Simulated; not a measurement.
# Charge state −1 of Co_C in C (Fd-3m), part 2 of 2

One charge state (−1) of a substitutional impurity in C (Fd-3m), run in a cell of 128 host atoms with 1 C taken out and 1 Co put in.

Plane-wave PAW DFT, PBEsol; relaxation and single points of a defect supercell at fixed charge in a uniform background.

So far: Set-up; Relaxing the atoms, PBEsol.

## 3. Single point on the relaxed structure

Level of this step: plane-wave PAW DFT, PBEsol; single point of a charged defect supercell on the structure relaxed with PBEsol; PAW set soft_1.

The relaxed structure is kept and the sampling changed to a 2×2×2 shifted mesh. This run also reports how far each state near the gap is spread, and the spin density at the nuclei.

The sampling is now a 2×2×2 shifted mesh.

Contents of qm1_M2.point/input.yaml:

```yaml
crystal:
  checkpoint: "../qm1_M2.relax.run"
  host: checkpoint
total_charge: -1
basis:
  ecutwfc: 420
  xc_grid: 2
hamiltonian:
  xc: pbesol
  pseudopotentials: { kind: paw, paw: { folder: soft_1 }, xc_functional: pbe }
kpoints:
  mp_grid: { grid: [2, 2, 2], shift: [0.5, 0.5, 0.5] }
magnetization:
  spin_polarized: true
  initial_magnetization: 2
  spin_locking: { lock_magnetization: hard }
scf:
  occupations: { method: fermi_dirac, width: 0.01 }
  max_iter: 80
output:
  forces: true
  eigenvalues: true
  charged_corrections:
    epsilon: 5.87
    static_epsilon: 5.87
    defect_position: [0.5, 0.5, 0.5]
  eigenstates: { localisation: true }
  populations: true
  efg: {}
  band_densities: [{ bands: [v1, v1] }, { bands: [c1, c1] }]
  write_density: true
  write_potential: true
  volumetric_format: npy
checkpoint:
  read: "../qm1_M2.relax.run"
  write: "../qm1_M2.point.run"
  compress: false
  write_wavefunctions: false
  write_every: 100000
```

On the command line:

```bash
$ dft run input.yaml --threads 4 --pin off --max-ram 15073MiB --backend cpu --events-out ev --progress --plain --runs-dir out
```

Numbers of over 12 decimals in the logs are rounded to 6 here.

What it wrote:

```text
[...]
crystal.checkpoint: the structure is that of <dir>, a `relax` run, at its step 9: its result, under pbesol at a charge of -1 e; 128 atoms read, 0 with a starting moment; crystal.structure_sha256 for this input is
[...]
Crystal: 128 atoms, lattice volume = 718.100 Å³
Basis set: ecut = 420 eV, 14163 PW (Γ), exchange–correlation on 144×144×144 points (8 copies of the dense FFT grid, shifted against one another)
Bands: 392, of which v1, the nominal top of the filled ones, is band 263 counted from 1 (262 counted from 0)
Symmetry: 1 space group operations
[...]
k-points: 4 of 8 (time reversal used)
[...]
Stability of the state it starts from, as read at its close in the collinear treatment: not read negative (Ritz values of 1 − χ₀K, real part plus size of imaginary part, from 0.85 to 1.2, by its mixing steps under no symmetry); [...]
Starting moments: Σ|m| = 2 μB on 128 of 128 sites; this step starts from the density that it was given
[...]
iter 1 solved again at ethr=1.24e-5 eV; its pass at ethr=3.10e-3 eV (dr2=6.52e-2 eV) is discarded
[...]
SCF iter   9: F=-36396.706814 eV  HF=-36396.706814 eV  |F-HF|=1.61e-8  |Δ(HF+E_count)|=   1.38e-9  Δρ=1.07e-6 (↑6.49e-7 ↓1.07e-6)  dr2=1.65e-8  dr2_m=4.66e-10  M=2.000 μB ∫|m|=2.048 μB  ethr=1.37e-11  ⟨swp⟩=7.2  Hψ=13376  notcnv=0
SCF 1 converged in 9 iterations: F = -36396.706814 eV  dr2 = 1.65e-8
[...]
SCF converged after 9 iterations
[...]
Magnetization: 2.0000 μB (264.0000 up, 262.0000 down)
Absolute magnetization: 2.0496 μB (∫|ρ↑−ρ↓|, with the PAW one-centre terms)
[...]
Per-site moments (μB) at R_I (Å): [(-3.419091934728685e-5, 0.634562), (0.000384721, 0.634249), (7.495056358972172e-5, 0.634273), [... 125 left out ...]
Free energy (F): -36396.706814 eV
[...]
Internal energy: -36396.704978 eV  (E = F + TS)
E sigma→0 (E₀):  -36396.705896 eV
Entropy (-TS):   -0.001836 eV (-0.014 meV/atom)
Fermi energy:    16.556614 (↑ 16.556614, ↓ 15.774727) eV
[...]
--- Forces (eV/Å), atoms counted from 1 ---
  atom   1  C      0.03522729     0.03293268     0.03580762
  atom   2  C     -0.04142513    -0.02486866    -0.04088676
  [... 51 atoms left out ...]
  atom  54  C     -0.23664788    -0.34416597     0.48159775
  [... 6 atoms left out ...]
  atom  61  C      0.04174868     0.00987161    -0.15558971
  [... 15 atoms left out ...]
  atom  77  C      0.03471565     0.05895581     0.03501751
  atom  78  C     -0.02439295     0.23931307    -0.04787911
  atom  79  C     -0.15115716     0.11078608     0.01494308
  [... 4 atoms left out ...]
  atom  84  C      0.48590224    -0.36212887    -0.21977271
  atom  85  Co    -0.00103520     0.28103116     0.00297479
  atom  86  C     -0.06604475    -0.07369968    -0.06803007
  [... 4 atoms left out ...]
  atom  91  C     -0.16462487     0.00903704     0.04431839
  [... 17 atoms left out ...]
  atom 109  C      0.01714503     0.10847423    -0.14118342
  [... 19 atoms left out ...]
  max |Σ_I F_I| component: 1.86e-5 eV/Å
--- PAW observables at the nuclei: V_zz in 10²¹ V/m², potentials from the cell's mean, atoms counted from 1 ---
  [... 106 lines on atoms farther from the defect left out ...]
  atom  54  C  V_zz =    -3.220410   η = 0.1533   by run symmetry: allowed
            electrostatic potential = -421.165763 V   contact ρ = 860.082254 e/Å³   contact ρ_s (e/Å³): all electrons -0.002229, valence +0.094613
  [... 12 lines on atoms farther from the defect left out ...]
  atom  61  C  V_zz =    -0.543103   η = 0.1757   by run symmetry: allowed
[...]
atom  77  C  V_zz =    -0.703325   η = 0.0096   by run symmetry: allowed
[...]
atom  78  C  V_zz =    -2.245110   η = 0.1186   by run symmetry: allowed
[...]
atom  79  C  V_zz =    -0.551658   η = 0.2618   by run symmetry: allowed
[...]
atom  84  C  V_zz =    -3.200659   η = 0.1574   by run symmetry: allowed
[...]
atom  85  Co V_zz =   +10.391902   η = 0.7805   by run symmetry: allowed
[...]
atom  86  C  V_zz =    -4.158831   η = 0.0341   by run symmetry: allowed
[...]
atom  91  C  V_zz =    -0.538950   η = 0.1835   by run symmetry: allowed
[...]
atom 109  C  V_zz =    -0.556253   η = 0.2543   by run symmetry: allowed
[...]
--- Charged-cell corrections in eV (Makov–Payne, q = -1.000 e, ε = 5.870) ---
[...]
E_corr1          = +0.395605  (monopole, q²α_M/2εL)
[...]
--- Band table (eV; the first three rows and the last of 8) ---
[...]
[... further k-points left out ...]
--- Löwdin populations: 128 sites ---
  site symbol       q [e]    m [muB]
     0      C      3.9923    -0.0000
     1      C      3.9925     0.0007
  [... 51 atoms left out ...]
    53      C      4.2256     0.1556
  [... 6 atoms left out ...]
    60      C      4.0049     0.0000
  [... 15 atoms left out ...]
    76      C      3.9930     0.0083
    77      C      4.1722     0.0388
    78      C      3.9989     0.0076
  [... 4 atoms left out ...]
    83      C      4.2245     0.1529
    84     Co     16.1810     0.9062
    85      C      4.2834     0.2645
  [... 4 atoms left out ...]
    90      C      4.0050     0.0002
  [... 17 atoms left out ...]
   108      C      3.9987     0.0077
  [... 19 atoms left out ...]
  spilling = 0.003512 (of n_electrons = 526.000000)
--- Band densities, each state counted as filled ---
  window                                       electrons  max residual (eV)  cut levels
  bands: [v1, v1]                    1.000000 + 1.000000             3.1e-4           0
  bands: [c1, c1]                    1.000000 + 1.000000             3.1e-4           0
```

Elapsed: 5.6 min, on 4 threads of Arm Neoverse V1, shared host; peak memory 5.7 GiB; 20 min of CPU time.

Under PBEsol at a 2×2×2 shifted mesh the largest force component on this structure is 0.49 eV/Å, so it isn't at rest in these settings.

States next to the filling edge at the first k-point, on the run's own zero (eigenstates.tsv). The participation number counts the atoms that a state is spread over, of 128; bands count from 0.

| spin | band | energy (eV) | occupation | participation | largest share on | share |
| --- | --- | --- | --- | --- | --- | --- |
| down | 256 | 12.786 | 1.00 | 13.5 | Co85 | 0.24 |
| down | 257 | 13.137 | 1.00 | 14.4 | Co85 | 0.22 |
| down | 258 | 13.384 | 1.00 | 102.9 | Co85 | 0.05 |
| down | 259 | 13.414 | 1.00 | 70.9 | Co85 | 0.09 |
| down | 260 | 14.540 | 1.00 | 1.6 | Co85 | 0.79 |
| down | 261 | 14.551 | 1.00 | 1.6 | Co85 | 0.79 |
| down | 262 | 17.175 | 0.00 | 5.4 | Co85 | 0.40 |
| down | 263 | 17.239 | 0.00 | 5.4 | Co85 | 0.40 |
| down | 264 | 17.331 | 0.00 | 6.2 | Co85 | 0.37 |
| down | 265 | 18.219 | 0.00 | 119.2 | C103 | 0.01 |
| down | 266 | 18.231 | 0.00 | 120.4 | C31 | 0.01 |
| up | 257 | 12.909 | 1.00 | 76.7 | Co85 | 0.08 |
| up | 258 | 13.331 | 1.00 | 108.4 | Co85 | 0.04 |
| up | 259 | 13.338 | 1.00 | 115.2 | Co85 | 0.03 |
| up | 260 | 14.017 | 1.00 | 1.6 | Co85 | 0.78 |
| up | 261 | 14.044 | 1.00 | 1.6 | Co85 | 0.79 |
| up | 262 | 16.401 | 1.00 | 5.6 | Co85 | 0.37 |
| up | 263 | 16.577 | 0.12 | 5.8 | Co85 | 0.36 |
| up | 264 | 16.901 | 0.00 | 6.2 | Co85 | 0.35 |
| up | 265 | 18.207 | 0.00 | 118.2 | C103 | 0.01 |
| up | 266 | 18.220 | 0.00 | 119.5 | C31 | 0.01 |
| up | 267 | 18.249 | 0.00 | 115.4 | C43 | 0.02 |

Valence electrons by atom (Löwdin), nearest atoms first, with the excess over far atoms of the same element, which can also hold differences between inequivalent host sites (the log counts sites from 0):

| atom | distance from the centre (Å) | electrons | excess |
| --- | --- | --- | --- |
| Co85 | 0.06 | 16.181 | - |
| C78 | 1.68 | 4.172 | 0.180 |
| C84 | 1.76 | 4.225 | 0.232 |
| C54 | 1.76 | 4.226 | 0.233 |
| C86 | 1.77 | 4.283 | 0.291 |
| C79 | 2.52 | 3.999 | 0.006 |
| C109 | 2.52 | 3.999 | 0.006 |
| C91 | 2.53 | 4.005 | 0.013 |

The largest moments in the atoms' spheres: Co85 0.78, C86 0.09, C54 0.05, C84 0.05, C118 0.01, C88 0.01 μB.

Isotropic hyperfine couplings from the contact spin densities (Fermi contact term with core polarisation, no dipolar part), the largest:

| atom | isotope | distance from the centre (Å) | contact spin density (e/Å³) | A (MHz) |
| --- | --- | --- | --- | --- |
| Co85 | 59Co | 0.06 | -0.485 | -38.0 |
| C118 | 13C | 3.90 | 0.164 | 13.7 |
| C88 | 13C | 3.90 | 0.164 | 13.7 |
| C94 | 13C | 3.90 | 0.145 | 12.1 |
| C24 | 13C | 3.90 | 0.134 | 11.1 |
| C22 | 13C | 3.90 | 0.134 | 11.1 |
| C114 | 13C | 3.90 | 0.133 | 11.0 |
| C82 | 13C | 3.90 | 0.132 | 11.0 |
| C30 | 13C | 3.89 | 0.0948 | 7.9 |
| C90 | 13C | 3.89 | 0.0927 | 7.7 |

Spin density in the ac plane at fractional y = 0.500, through the centre, with atoms of C and Co within 0.45 Å of it.

Ten even steps from '_' (0.0 e/Å³) to '@' (1.9 e/Å³), each cell a mean:
```
________________________________________________________
________________________________________________________
________________________________________________________
________________________________________________________
________________________________________________________
________________________________________________________
________________________________________________________
________________________________________________________
________________________________________________________
________________________________________________________
________________________..--::__________________________
________________________..##@@--________________________
________________________..--##--..______________________
____________________________..__________________________
________________________________________________________
________________________________________________________
________________________________________________________
________________________________________________________
________________________________________________________
________________________________________________________
________________________________________________________
________________________________________________________
________________________________________________________
________________________________________________________
```
Columns run along a (10.1 Å), rows up along c (10.1 Å). Atoms in or near the plane, at fractional coordinates: C at (0.00, 0.00), C at (0.00, 0.25), C at (0.00, 0.50), C at (0.00, 0.75), C at (0.25, 0.00), C at (0.25, 0.25), C at (0.25, 0.50), C at (0.24, 0.75), C at (0.50, 0.00), C at (0.50, 0.25), Co at (0.50, 0.50), C at (0.50, 0.75), C at (0.75, 0.00), C at (0.75, 0.24) and more.

Valence density in the ac plane at fractional y = 0.500, through the centre, with atoms of C and Co within 0.45 Å of it. It is the smooth field of the valence electrons, not physical close to the nuclei.

Ten steps, logarithmic in the rise over the least value, from '0' (0 e/Å³) to '9' (31 e/Å³), each cell a mean:
```
3321013332101333210133321113
3321001332100133210013321001
2321001232100123210012321001
2332222223221223322112332211
3333333333333333333333333333
3322233332223333222333322233
3321023332101333210133321123
3320002332000123210013321001
2321001232100012221002321000
2332212233222222222222232211
3333333332235763223333333333
3322233332126997312333322233
3321123332003798410133321113
3321001332000255310012321001
2321000232100012210002321000
2232211223221122321112232211
3333333333333333333333333333
3322233332223333322333322233
3321013332102333211233321013
3321001332100133210013321001
2321000232100123210002321000
2232211223221123322112232211
3333333333333333333333333333
3322233332223333222333322233
```
Columns run along a (10.1 Å), rows up along c (10.1 Å). Atoms in or near the plane, at fractional coordinates: C at (0.00, 0.00), C at (0.00, 0.25), C at (0.00, 0.50), C at (0.00, 0.75), C at (0.25, 0.00), C at (0.25, 0.25), C at (0.25, 0.50), C at (0.24, 0.75), C at (0.50, 0.00), C at (0.50, 0.25), Co at (0.50, 0.50), C at (0.50, 0.75), C at (0.75, 0.00), C at (0.75, 0.24) and more.

Electrostatic potential energy in the ac plane at fractional y = 0.500, through the centre, with atoms of C and Co within 0.45 Å of it. With pseudopotentials it is smooth inside the atoms' cores, unlike the true potential.

Ten even steps from '0' (-45 eV) to '9' (14 eV), each cell a mean:
```
0279983027998402799840279984
6689998668999866899986689998
8779999877999987799998779999
8646888864698886468888646888
5766752576685346667534756753
0488840048885003888500388850
0279983137998412799840279984
6689998768999976899986689998
8779999778999998789999779999
8546888756886688668888646888
5656753577873236878634756753
0478850048983223699600378850
0279983137996322499841279984
6689998668999744599997689998
8779999877999998899999779999
8646888864699998689998646888
5756753575686457557645756753
0488850038885004778500488850
0279983027998301799840179984
6689998668999865799986579998
8779999877999987799998779999
8646888864688886479888646888
5756753575685356557535755753
0488850038885003888500488850
```
Columns run along a (10.1 Å; values clipped at the 3rd and 97th percentile), rows up along c (10.1 Å). Atoms in or near the plane, at fractional coordinates: C at (0.00, 0.00), C at (0.00, 0.25), C at (0.00, 0.50), C at (0.00, 0.75), C at (0.25, 0.00), C at (0.25, 0.25), C at (0.25, 0.50), C at (0.24, 0.75), C at (0.50, 0.00), C at (0.50, 0.25), Co at (0.50, 0.50), C at (0.50, 0.75), C at (0.75, 0.00), C at (0.75, 0.24) and more.

## 4. Results

```
charge                                                                 : −1
total moment                                                           : 2.00 μB, locked in the input
energy gained in the first finished relaxation of this state as set up : 12.31 eV, from the randomly displaced start
largest displacement from the ideal sites                              : 0.24 Å
neighbours of Co85                                                     : C 1.74, C 1.74, C 1.75, C 1.75, C 2.48, C 2.48, C 2.50, C 2.54, C 2.54 Å
correction by place-levels, image charge and alignment (PBEsol)        : 0.19 eV
move of Co85 off its site                                              : 0.06 Å
states at the filling edge                                             : filled in part
```

At charge −1 the cell relaxes by 12.31 eV from its start (a figure that depends in part on that start) in its first finished relaxation; after the last one (PBEsol) atoms stand up to 0.24 Å from the ideal sites. place-levels (PBEsol) holds charge −1 at 2 μB (lowest) and 0 μB (0.08 eV over the lowest), and puts (0/−1) at 2.93 eV above the valence top, with a gap of 4.02 eV. The energy fell by 12.308 eV from the randomly displaced start; against the sites as typed, C86 ends farthest off, by 0.24 Å, once the mean shift is taken out. Against a neutral run at the same places, place-levels reads the difference in charge as narrow (1.14 Å where it is widest against the cell, wide from 1.42 Å); the carrier so read can be that of either run. Under PBEsol at a 2×2×2 shifted mesh, some levels at the filling edge are filled in part, under a smearing of 0.01 eV. Keep in mind: PBEsol makes the gap too small and tends to spread out bound carriers; force components of up to 0.49 eV/Å remain in a run at the final settings.

[Logs are printed without paths, hosts, clocks, repeated set-up lines and the standing remarks that a program may print on its own settings, such as how far it seeks lower states.]

[Hosts, paths, dates, database ids (printed as entryN), source tags and the programs' standing remarks are cut or masked in the printed files.]

[A defect's name tells the site on which it was built; relaxed atoms can leave that site.]

[For some hosts the program warned that the k-mesh of the response run may be too coarse for force constants and the static dielectric constant; such warnings are not shown here.]
